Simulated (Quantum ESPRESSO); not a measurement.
**ZrO2: tetragonal against fluorite under pressure**

Which form of ZrO2 has the lower enthalpy, and does pressure change the order? Both are relaxed at the same set pressures.

Calculated with Quantum ESPRESSO 7.5, PBEsol, GBRV 1.5 ultrasoft potentials, cutoff 680 eV, Fermi–Dirac smearing 0.02 eV, k-mesh 8×8×6, no spin polarisation, no spin-orbit coupling.

The fluorite cell takes smearing 0.02 eV and a 9×9×9 mesh.

Near zero pressure the tetragonal cell (P4_2/nmc, 6 atoms) is a = 3.5839 Å, b = 3.5839 Å, c = 5.1760 Å, α = 90.00°, β = 90.00°, γ = 90.00°; the fluorite cell (Fm-3m, 3 atoms) is a = 3.5804 Å, b = 3.5804 Å, c = 3.5804 Å, α = 60.00°, β = 60.00°, γ = 60.00°.

```
P (GPa)  V, tetragonal (Å³)  V, fluorite (Å³)  ΔE (meV)  ΔH = ΔE + PΔV (meV)
     −4              34.025            32.988      62.8                 88.7
      0              33.241            32.456      65.8                 65.8
      5              32.417            31.851      62.2                 44.5
     10              31.708            31.299      54.6                 29.1
     15              31.085            30.791      45.5                 18.0
     30              29.559            29.483      15.9                  1.8
```

Values are for a formula unit, differences are fluorite less tetragonal, and 1 GPa Å³ = 6.2415 meV. **Question.** Give ΔH at 20 GPa, a row left out above, and the pressure at which the two forms cross, if they do.

Least squares with ΔH = h0 + h1 P + h2 P² gives h0 = 67.2 meV, h1 = −4.64 meV/GPa and h2 = 0.082 meV/GPa². Since dH/dP = V, the slope should equal ΔV: −0.785 Å³ × 6.2415 = −4.90 meV/GPa at 0 GPa. At 20 GPa the fit gives 7.4 meV. The run itself gives 10.3 meV, so the estimate misses by 2.9 meV, more than the largest misfit of the fitted rows (1.8 meV).

ΔH keeps its sign from -4 to 30 GPa, so the tetragonal form stays lower over the range; the fluorite form is denser and gains with pressure. This compares two forms alone, at zero temperature, without vibrations or barriers; other forms may lie lower. At this level the monoclinic form lies below both at 0 GPa. At this level the polar orthorhombic form lies below both at 0 GPa.

Wall times in the study that this comes from, which may hold more runs than are used here (Quantum ESPRESSO's pw.x, PBEsol, ZrO2, cutoff 680.3 eV), on shared hosts:

| run | atoms | k-mesh | hardware | runs | wall time |
| --- | --- | --- | --- | --- | --- |
| cell relaxation | 6 | 8×8×6 | 8 MPI ranks of Arm Neoverse V1 | 1 | 32 s |
| cell relaxation, bands at fixed density and linear response | 6 | 8×8×6 | 8 MPI ranks of Arm Neoverse V1 | 7 | 3.3 to 4.9 min each |
| cell relaxation | 3 | 9×9×9 | 4 MPI ranks of Arm Neoverse V2 | 1 | 7.8 s |
| cell relaxation, bands at fixed density and linear response | 3 | 9×9×9 | 4 MPI ranks of Arm Neoverse V2 | 7 | 36 to 49 s each |
| cell relaxation and bands at fixed density | 12 | 6×6×6 | 8 MPI ranks of Arm Neoverse V1 | 1 | 3.7 min |
| cell relaxation and bands at fixed density | 12 | 5×6×6 | 4 MPI ranks of Arm Neoverse V2 | 1 | 4.2 min |

[Logs are printed without paths, hosts, clocks, repeated set-up lines and the standing remarks that a program may print on its own settings, such as how far it seeks lower states.]
